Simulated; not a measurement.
## Optical spectrum of AlNi3, level by level

How far do the settings move the optical read-outs of AlNi3?

Calculated with an electronic-structure code; DFT, PBE, plane-wave PAW, default files, scalar-relativistic, independent-particle optical response without local fields.

## 1. Starting point

It takes space group Pm-3m (No. 221, cubic). The conventional cell has a = 3.523 Å, b = 3.523 Å, c = 3.523 Å, α = 90.00°, β = 90.00°, γ = 90.00°. Ni has 8 Ni at 2.49 Å and 4 Al at 2.49 Å nearest. Nearest to Al lie 12 Ni at 2.49 Å. Farther neighbours are not listed.

## 2. Spectrum

The spectrum is a sum over vertical transitions between filled and empty bands at the fixed density, so many empty bands are needed.

Input file input.yaml:

```yaml
crystal:
  lattice:
    - [3.5230547267, 0.0, 0.0]
    - [0.0, 3.5230547267, 0.0]
    - [0.0, 0.0, 3.5230547267]
  atoms:
    - { symbol: Ni, position: [0.5, 0.5, 0.0], spin: 1.0 }
    - { symbol: Ni, position: [0.5, 0.0, 0.5], spin: 1.0 }
    - { symbol: Ni, position: [0.0, 0.5, 0.5], spin: 1.0 }
    - { symbol: Al, position: [0.0, 0.0, 0.0] }
magnetization:
  spin_polarized: true
kpoints:
  mp_grid: { grid: [8, 8, 8] }
scf:
  occupations: { method: fermi_dirac, width: 0.05 }
hamiltonian:
  xc: pbe
  pseudopotentials: { kind: paw }
output:
  optics:
    e_range: [0, 20]
    de: 0.05
    sigma: 0.15
    drude_damping: 0.03
    nscf_kmesh: { grid: [10, 10, 10] }
    bands: { spectra_wanted_up_to: 20 }
```

Started as:

```bash
> dft run input.yaml --threads 4 --pin off --max-ram 8192MiB --backend cpu --events-out ev --progress --plain --runs-dir out
```

Numbers of over 12 decimals in the logs are rounded to 6 here.

The log of the run:

```text
[...]
Crystal: 4 atoms, lattice volume = 43.728 Å³
Basis set: ecut = 420 eV, 847 PW (Γ)
Bands: 36, of which v1, the nominal top of the filled ones, is band 29 counted from 1 (28 counted from 0)
[...]
Space group: Pm-3m (ITA 221), of the structure as read, at distance tolerance 3.5e-5 Å
[...]
k-points: 35 of 512
[...]
SCF 1 converged in 15 iterations: F = -18058.365775 eV  dr2 = 6.03e-14
[...]
SCF converged after 15 iterations
Magnetization: 0.7028 μB (28.8514 up, 28.1486 down)
[...]
Free energy (F): -18058.365775 eV
[...]
Fermi energy:    16.472192 eV
[...]
(head of the table of spectra)
# intraband_term = drude
# n_periodic_directions = 3
# eps1_interband_at_0(xx yy zz xy xz yz) = 121.430907 121.430907 121.430907 0.000000 -0.000000 -0.000000
# eps1_interband_at_0_completed(xx yy zz) = 121.565303 121.565303 121.565303
# k_sum = mesh_cells
# eps2_relative_error = 0.0014
# drude_weight_relative_error = 0.0066
# eps1_interband_at_0_relative_error = 0.0047
# f_sum_interband_n_eff(xx yy zz) = 19.651465 19.651465 19.651465
# f_sum_interband_n_eff_momentum_only(xx yy zz) = 12.635839 12.635839 12.635839
# fermi_ev = 16.477408
# fermi_mp_grid = 10 10 10
# fermi_mp_shift = 0 0 0
# occupation_method = fermi_dirac
# smearing_width_ev = 5e-2
# drude_damping_ev = 3e-2
# drude_plasma_energy_squared_ev2(xx yy zz xy xz yz) = 18.826031 18.826031 18.826031 -0.000000 0.000000 0.000000
# drude_plasma_energy_ev(xx yy zz) = 4.338897 4.338897 4.338897
# f_sum_intraband_n_eff(xx yy zz) = 0.597038 0.597038 0.597038
# f_sum_n_eff(xx yy zz) = 20.248504 20.248504 20.248504 of n_electrons = 57.000000
```

The job ended after 1.9 min (4 threads of Intel Xeon at 2.50GHz (Skylake/Cascade Lake), shared host; peak memory 1.6 GiB).

Read-outs, printed or worked out from the files:

- magnetization: 0.7028 μB
- absolute magnetization: 0.8779 μB
- site moments: 0.2601, 0.2601, 0.2601, -0.01573 μB
- main peak of the optical conductivity above 1 eV, first axis: 1.405 eV
- Drude plasma energy, first axis: 4.339 eV
- bands summed: 59
- spectra valid up to: 30.49 eV
- program's estimate of the k-sum error in Im epsilon: 0.14 %
- electrons in the f-sum: 20.25

Im ε, any direction against photon energy; read off at these points:

| photon energy (eV) | Im ε, any direction |
| --- | --- |
| 0.50 | 45.4 |
| 1.00 | 49.5 |
| 1.25 | 49.8 |
| 1.50 | 43.2 |
| 2.00 | 24.3 |
| 2.50 | 13.7 |
| 3.00 | 8.73 |
| 3.50 | 6.30 |
| 4.00 | 5.41 |
| 4.50 | 10.8 |
| 5.00 | 7.34 |
| 5.50 | 8.82 |
| 6.00 | 6.45 |
| 6.50 | 5.31 |
| 7.00 | 5.50 |
| 7.50 | 5.01 |
| 8.00 | 4.13 |
| 8.50 | 3.55 |
| 9.00 | 2.86 |
| 9.50 | 2.60 |
| 10.00 | 2.48 |
| 10.50 | 2.50 |
| 11.00 | 3.11 |
| 11.50 | 2.62 |
| 12.00 | 2.16 |
| 12.50 | 2.03 |
| 13.00 | 1.98 |
| 13.50 | 2.02 |
| 14.00 | 1.91 |
| 14.50 | 1.74 |
| 15.00 | 1.61 |
| 15.50 | 1.57 |
| 16.00 | 1.46 |
| 16.50 | 1.45 |
| 17.00 | 1.25 |
| 17.50 | 1.05 |
| 18.00 | 0.917 |
| 18.50 | 0.816 |
| 19.00 | 0.761 |
| 19.50 | 0.656 |
| 20.00 | 0.568 |

The Im ε, any direction has its highest peak at 1.25 eV.

## 3. Functional LDA

The cell stays as it is, so only the potential changes with the functional.

This step: DFT, LDA, plane-wave PAW, default files, scalar-relativistic, independent-particle optical response without local fields.

input.yaml, as its differences from that of step 2:

```diff
@@ -17,3 +17,3 @@
 hamiltonian:
-  xc: pbe
+  xc: lda
   pseudopotentials: { kind: paw }
```

The log of the run:

```text
[...]
Crystal: 4 atoms, lattice volume = 43.728 Å³
Basis set: ecut = 420 eV, 847 PW (Γ)
Bands: 36, of which v1, the nominal top of the filled ones, is band 29 counted from 1 (28 counted from 0)
[...]
k-points: 35 of 512
[...]
SCF 1 converged in 15 iterations: F = -17834.865385 eV  dr2 = 1.57e-12
[...]
SCF converged after 15 iterations
Magnetization: 0.4904 μB (28.7452 up, 28.2548 down)
[...]
Free energy (F): -17834.865385 eV
[...]
Fermi energy:    16.050710 eV
[...]
(head of the table of spectra)
# intraband_term = drude
# n_periodic_directions = 3
[...]
# eps1_interband_at_0_completed(xx yy zz) = 193.336132 193.336132 193.336132
# k_sum = mesh_cells
# eps2_relative_error = 0.0087
# drude_weight_relative_error = 0.0140
# eps1_interband_at_0_relative_error = 0.0161
# f_sum_interband_n_eff(xx yy zz) = 19.598374 19.598374 19.598374
# f_sum_interband_n_eff_momentum_only(xx yy zz) = 12.654536 12.654536 12.654536
# fermi_ev = 16.052027
# fermi_mp_grid = 10 10 10
# fermi_mp_shift = 0 0 0
# occupation_method = fermi_dirac
# smearing_width_ev = 5e-2
# drude_damping_ev = 3e-2
[...]
# drude_plasma_energy_ev(xx yy zz) = 4.335400 4.335400 4.335400
# f_sum_intraband_n_eff(xx yy zz) = 0.596076 0.596076 0.596076
# f_sum_n_eff(xx yy zz) = 20.194450 20.194450 20.194450 of n_electrons = 57.000000
```

The job ended after 95 s (4 threads; peak memory 1.6 GiB).

Read-outs, printed or worked out from the files:

| Item | Value |
| --- | --- |
| magnetization | 0.4904 μB |
| absolute magnetization | 0.5758 μB |
| site moments | 0.1764, 0.1764, 0.1764, -0.009175 μB |
| main peak of the optical conductivity above 1 eV, first axis | 1.411 eV |
| Drude plasma energy, first axis | 4.335 eV |
| spectra valid up to | 30.52 eV |
| program's estimate of the k-sum error in Im epsilon | 0.87 % |
| electrons in the f-sum | 20.19 |

The runs together. The Im ε by photon energy; read off at these points:

| photon energy (eV) | base run | functional LDA |
| --- | --- | --- |
| 0.50 | 45.4 | 51.4 |
| 1.00 | 49.5 | 45.7 |
| 1.25 | 49.8 | 49.0 |
| 1.50 | 43.2 | 43.2 |
| 2.00 | 24.3 | 24.2 |
| 2.50 | 13.7 | 13.5 |
| 3.00 | 8.73 | 8.53 |
| 3.50 | 6.30 | 6.24 |
| 4.00 | 5.41 | 5.49 |
| 4.50 | 10.8 | 11.5 |
| 5.00 | 7.34 | 7.18 |
| 5.50 | 8.82 | 8.95 |
| 6.00 | 6.45 | 6.43 |
| 6.50 | 5.31 | 5.42 |
| 7.00 | 5.50 | 5.40 |
| 7.50 | 5.01 | 4.96 |
| 8.00 | 4.13 | 4.03 |
| 8.50 | 3.55 | 3.50 |
| 9.00 | 2.86 | 2.84 |
| 9.50 | 2.60 | 2.58 |
| 10.00 | 2.48 | 2.43 |
| 10.50 | 2.50 | 2.48 |
| 11.00 | 3.11 | 3.14 |
| 11.50 | 2.62 | 2.58 |
| 12.00 | 2.16 | 2.13 |
| 12.50 | 2.03 | 2.01 |
| 13.00 | 1.98 | 1.98 |
| 13.50 | 2.02 | 2.03 |
| 14.00 | 1.91 | 1.90 |
| 14.50 | 1.74 | 1.74 |
| 15.00 | 1.61 | 1.60 |
| 15.50 | 1.57 | 1.56 |
| 16.00 | 1.46 | 1.46 |
| 16.50 | 1.45 | 1.44 |
| 17.00 | 1.25 | 1.24 |
| 17.50 | 1.05 | 1.04 |
| 18.00 | 0.917 | 0.908 |
| 18.50 | 0.816 | 0.804 |
| 19.00 | 0.761 | 0.75 |
| 19.50 | 0.656 | 0.642 |
| 20.00 | 0.568 | 0.555 |

The conductivity's main peak above 1 eV goes from 1.40 to 1.41 eV and the Drude plasma energy along the first axis stays at 4.34 eV, at about the same cost.

## 4. Functional r2SCAN

r2SCAN is a meta-GGA; through the kinetic-energy density it tends to open gaps somewhat over a GGA.

This step: DFT, r2SCAN, plane-wave PAW, default files, scalar-relativistic, independent-particle optical response without local fields.

input.yaml, as its differences from that of step 3:

```diff
@@ -17,3 +17,3 @@
 hamiltonian:
-  xc: lda
+  xc: r2scan
   pseudopotentials: { kind: paw }
```

The log of the run:

```text
[...]
Crystal: 4 atoms, lattice volume = 43.728 Å³
Basis set: ecut = 500 eV, 1141 PW (Γ), exchange–correlation on 108×108×108 points (64 copies of the dense FFT grid, shifted against one another)
Bands: 36, of which v1, the nominal top of the filled ones, is band 29 counted from 1 (28 counted from 0)
[...]
k-points: 35 of 512
[...]
SCF 1 converged in 26 iterations: F = -18077.984603 eV  dr2 = 2.28e-13
[...]
SCF converged after 26 iterations
Magnetization: 0.8675 μB (28.9338 up, 28.0662 down)
[...]
Free energy (F): -18077.984603 eV
[...]
Fermi energy:    16.360154 eV
[...]
(head of the table of spectra)
# intraband_term = drude
# n_periodic_directions = 3
[...]
# eps1_interband_at_0_completed(xx yy zz) = 81.426810 81.426810 81.426810
# k_sum = mesh_cells
# eps2_relative_error = 0.0014
# drude_weight_relative_error = 0.0059
# eps1_interband_at_0_relative_error = 0.0079
# f_sum_interband_n_eff(xx yy zz) = 20.801061 20.801061 20.801061
# f_sum_interband_n_eff_momentum_only(xx yy zz) = 12.195559 12.195559 12.195559
# fermi_ev = 16.357721
# fermi_mp_grid = 10 10 10
# fermi_mp_shift = 0 0 0
# occupation_method = fermi_dirac
# smearing_width_ev = 5e-2
# drude_damping_ev = 3e-2
[...]
# drude_plasma_energy_ev(xx yy zz) = 4.402502 4.402502 4.402502
# f_sum_intraband_n_eff(xx yy zz) = 0.614671 0.614671 0.614671
# f_sum_n_eff(xx yy zz) = 21.415732 21.415732 21.415732 of n_electrons = 57.000000
```

Run time: 2.9 min. Hardware: 4 threads; peak memory 1.9 GiB.

Read-outs, printed or worked out from the files:

* magnetization: 0.8675 μB
* absolute magnetization: 1.336 μB
* site moments: 0.3529, 0.3529, 0.3529, -0.03439 μB
* main peak of the optical conductivity above 1 eV, first axis: 1.443 eV
* Drude plasma energy, first axis: 4.403 eV
* bands summed: 60
* spectra valid up to: 35.33 eV
* program's estimate of the k-sum error in Im epsilon: 0.14 %
* electrons in the f-sum: 21.42

The runs together. The Im ε by photon energy; read off at these points:

| photon energy (eV) | base run | functional r2SCAN |
| --- | --- | --- |
| 0.50 | 45.4 | 28.9 |
| 1.00 | 49.5 | 58.1 |
| 1.25 | 49.8 | 49.1 |
| 1.50 | 43.2 | 43.7 |
| 2.00 | 24.3 | 25.0 |
| 2.50 | 13.7 | 15.0 |
| 3.00 | 8.73 | 9.77 |
| 3.50 | 6.30 | 6.93 |
| 4.00 | 5.41 | 5.22 |
| 4.50 | 10.8 | 8.80 |
| 5.00 | 7.34 | 7.89 |
| 5.50 | 8.82 | 7.79 |
| 6.00 | 6.45 | 7.43 |
| 6.50 | 5.31 | 5.27 |
| 7.00 | 5.50 | 4.79 |
| 7.50 | 5.01 | 5.20 |
| 8.00 | 4.13 | 4.54 |
| 8.50 | 3.55 | 3.83 |
| 9.00 | 2.86 | 3.27 |
| 9.50 | 2.60 | 2.68 |
| 10.00 | 2.48 | 2.46 |
| 10.50 | 2.50 | 2.40 |
| 11.00 | 3.11 | 2.30 |
| 11.50 | 2.62 | 2.66 |
| 12.00 | 2.16 | 2.62 |
| 12.50 | 2.03 | 2.25 |
| 13.00 | 1.98 | 1.94 |
| 13.50 | 2.02 | 1.87 |
| 14.00 | 1.91 | 1.91 |
| 14.50 | 1.74 | 1.87 |
| 15.00 | 1.61 | 1.73 |
| 15.50 | 1.57 | 1.61 |
| 16.00 | 1.46 | 1.56 |
| 16.50 | 1.45 | 1.46 |
| 17.00 | 1.25 | 1.40 |
| 17.50 | 1.05 | 1.36 |
| 18.00 | 0.917 | 1.16 |
| 18.50 | 0.816 | 0.978 |
| 19.00 | 0.761 | 0.857 |
| 19.50 | 0.656 | 0.780 |
| 20.00 | 0.568 | 0.722 |

The conductivity's main peak above 1 eV goes from 1.40 to 1.44 eV and the Drude plasma energy along the first axis goes from 4.34 to 4.40 eV, at 1.5 times the base run's time.

## 5. Cost and result

Times are for 4 threads of Intel Xeon at 2.50GHz (Skylake/Cascade Lake), shared host. Results by setting:

| no. | run | Drude plasma energy, first axis (eV) | main peak of the optical conductivity above 1 eV, first axis (eV) | time | memory (GiB) |
| --- | --- | --- | --- | --- | --- |
| 1 | spectrum | 4.339 | 1.405 | 1.9 min | 1.6 |
| 2 | functional LDA | 4.335 | 1.411 | 95 s | 1.6 |
| 3 | functional r2SCAN | 4.403 | 1.443 | 2.9 min | 1.9 |

## 6. Results

- main peak of the optical conductivity above 1 eV, first axis: 1.40 eV
- Drude plasma energy, first axis: 4.34 eV

What this shows: The Drude plasma energy along the first axis moves most in “functional r2SCAN” (+1 %). It changes by under 1 % in “functional LDA”. Along x the bare Drude plasma energy is 4.3 eV; Re ε first rises through zero at 0.63 eV, far lower, because interband transitions screen the carriers. Im ε is 48 there, so the loss peak at that energy is weak. Across the runs of step 5 the Drude plasma energy, first axis runs from 4.335 eV (functional LDA) to 4.403 eV (functional r2SCAN), while the wall time spans a factor of 1.8. In the base run ε includes the program's bounded estimate of what the bands above those summed add. The carriers' damping of 0.03 eV is typed, not computed; at 0.8 eV the carriers give 2 % of Im ε along the first axis; the rest comes from the sum over bands, which at low energy also holds close bands and the noise of the mesh. The magnetic state comes from one start and need not be the lowest. The Fermi-Dirac width of 0.05 eV acts as an electron temperature of 580 K in the carriers' term.

[Logs are printed without paths, hosts, clocks, repeated set-up lines and the standing remarks that a program may print on its own settings, such as how far it seeks lower states.]

[Hosts, paths, dates, database ids (printed as entryN), source tags and the programs' standing remarks are cut or masked in the printed files.]
